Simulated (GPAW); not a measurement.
# Calculated records

Core-hole calculation of the Si K edge in SiS2 (I-42d). The structure is tetragonal, space group I-42d (No. 122). The conventional cell has a = 5.420 Å, b = 5.420 Å, c = 8.718 Å, α = 90.00°, β = 90.00°, γ = 90.00°. Nearest to S lie 2 Si at 2.13 Å. Si has 4 S at 2.13 Å nearest. Farther neighbours and most contacts between anions are not listed. The calculation used X-ray absorption from dipole matrix elements to empty bands, plane-wave PAW LDA (and 1 further level or step) in GPAW 26.7.0, with absorber element Si, edge K, core hole FCH, cutoff 430 eV, 4×4×4 k-mesh, smearing width 0.02 eV, charge keyword 0 e, hole distance 5.42 Å, k mesh spectrum 5×5×5, empty bands 79, core width tabulated 0.48 eV in one of its runs. The absorber and edge are Si K, atom 5 of the ground-state input (counted from 1) and the surroundings are 4 S at 2.13 Å (distorted tetrahedral, site symmetry -4). The highest intensity below 16 eV is 1.7 eV above the zero, height 4.09 and the photon energy of the zero, with the added terms is 1831.0 eV (raw 1845.9 eV; LDA puts this hole about 8 eV below PBE, itself good to a few eV). It took 4 runs, 2.5 min in all on 2 MPI ranks of Arm Neoverse V2, shared host (the runs of this entry). The Si K edge of atom 5, with 4 S at 2.13 Å (distorted tetrahedral, site symmetry -4), has its highest intensity of the first 16 eV at 1.7 eV above the zero, near 1833 eV in photon energy (LDA puts this hole about 8 eV below PBE, itself good to a few eV), 4.1 times the mean level of the first 20 eV (Gaussian full width 0.9 eV up to 4 eV, rising linearly to 3.5 eV at 25 eV). Changing the core hole from full to half alters the shape by 23 % r.m.s., a modest effect on the whole. The holes are only 5.4 Å apart, so the shape is probably not converged with cell size; no larger cell was run here. The mesh is coarse (0.29 Å⁻¹ between points), so small maxima may be mesh ripples. The structure is a published determination, not relaxed.

```xyz
6
Lattice="-2.7100 2.7100 4.3590 2.7100 -2.7100 4.3590 2.7100 2.7100 -4.3590" Properties=species:S:1:pos:R:3 pbc="T T T"
S     4.0650    1.2314   -1.0897
S     1.4786    1.3550    5.4487
S    -1.3550    1.4786    3.2692
S     1.2314    1.3550    1.0897
Si    0.0000    2.7100    2.1795
Si    0.0000    0.0000    0.0000
```

[Logs are printed without paths, hosts, clocks, repeated set-up lines and the standing remarks that a program may print on its own settings, such as how far it seeks lower states.]

[Hosts, paths, dates, database ids (printed as entryN), source tags and the programs' standing remarks are cut or masked in the printed files.]

[Lists of maxima count a maximum above −3 eV only where it reaches 4 % of the highest in the window and stands out from its surroundings by 2 % of it (1.5 % where it reaches 55 %); shoulders and weaker maxima are passed over, and of the rest the first, up to two pre-edge ones and the few strongest are named.]
